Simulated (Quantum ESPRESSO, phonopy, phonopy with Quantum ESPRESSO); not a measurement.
Grüneisen parameters and expansion of AlAs (F-43m). It takes space group F-43m (No. 216, cubic). The conventional cell has a = 5.623 Å, b = 5.623 Å, c = 5.623 Å, α = 90.00°, β = 90.00°, γ = 90.00°. Nearest to Al lie 4 As at 2.43 Å. As has 4 Al at 2.43 Å nearest. Farther neighbours are not listed. The calculation used DFT LDA, scalar-relativistic, plane waves, PseudoDojo norm-conserving pseudopotentials in Quantum ESPRESSO 7.5, phonopy with Quantum ESPRESSO 4.10.0 / 7.5 and phonopy 4.10.0, with cutoff 80 Ry, 6×6×6 k-mesh, fixed occupations, 2×2×2 supercell, supercell k mesh 3×3×3, displacement 0.02 Å in one of its runs. The volume expansion coefficient at 300 K is 8.83 1e-6/K. The isothermal bulk modulus at 300 K is 71.98 GPa and the C_P at 300 K is 21.98 J/mol-atom/K. The Grüneisen parameter at 300 K is 0.39. The mean mode Grüneisen parameter at 300 K is 0.366. Near room temperature AlAs expands by 8.83 × 10⁻⁶/K in volume by LDA, with C_P = 22.0 J/(mol K) per mole of atoms and B_T = 72.0 GPa. At low temperature the volume shrinks on warming, because modes with negative Grüneisen parameters outweigh the rest; the coefficient turns positive near 130 K. The q-mesh is coarse, and the expansion can converge slowly with it. The printed pressures lie 0.13 GPa below −dE/dV of the same runs on average, in a series that spans 5.8 GPa: energy and stress disagree, as they do when the basis is incomplete, so the pressures are not converged.

```xyz
2
Lattice="0.0000 2.8113 2.8113 2.8113 0.0000 2.8113 2.8113 2.8113 0.0000" Properties=species:S:1:pos:R:3 pbc="T T T"
Al    0.0000    0.0000    0.0000
As    1.4057    1.4057    1.4057
```

Measured cost of this study's runs, whether or not they are used above (LDA, AlAs, cutoff 80 Ry), on shared hosts:

| program | run | atoms | k-mesh | supercell | hardware | runs | wall time |
| --- | --- | --- | --- | --- | --- | --- | --- |
| Quantum ESPRESSO's pw.x | SCF | 2 | 6×6×6 | – | 8 MPI ranks of Arm Neoverse V1 | 1 | 2.4 s |
| Quantum ESPRESSO's pw.x | cell relaxation | 2 | 8×8×8 | – | 8 MPI ranks of Arm Neoverse V1 | 1 | 18 s |
| Quantum ESPRESSO's pw.x | SCF | 2 | 8×8×8 | – | 8 MPI ranks of Arm Neoverse V1 | 6 | 4.7 to 5.3 s each |
| Quantum ESPRESSO's ph.x | phonons by linear response | 2 | 8×8×8 | – | 8 MPI ranks of Arm Neoverse V1 | 6 | 92 s to 1.7 min each |
| Quantum ESPRESSO's pw.x | SCF | 16 in the unit cell | 3×3×3 | 2×2×2 | 4 MPI ranks of Arm Neoverse V1 | 7 | 5 to 6.1 min each |

Each time is that of one step. Some steps read the files of earlier runs, which need not all be listed here.

[Logs are printed without paths, hosts, clocks, repeated set-up lines and the standing remarks that a program may print on its own settings, such as how far it seeks lower states.]

[Hosts, paths, dates, database ids (printed as entryN), source tags and the programs' standing remarks are cut or masked in the printed files.]

[A step with changed settings may run another functional than the one named; its input shows which.]
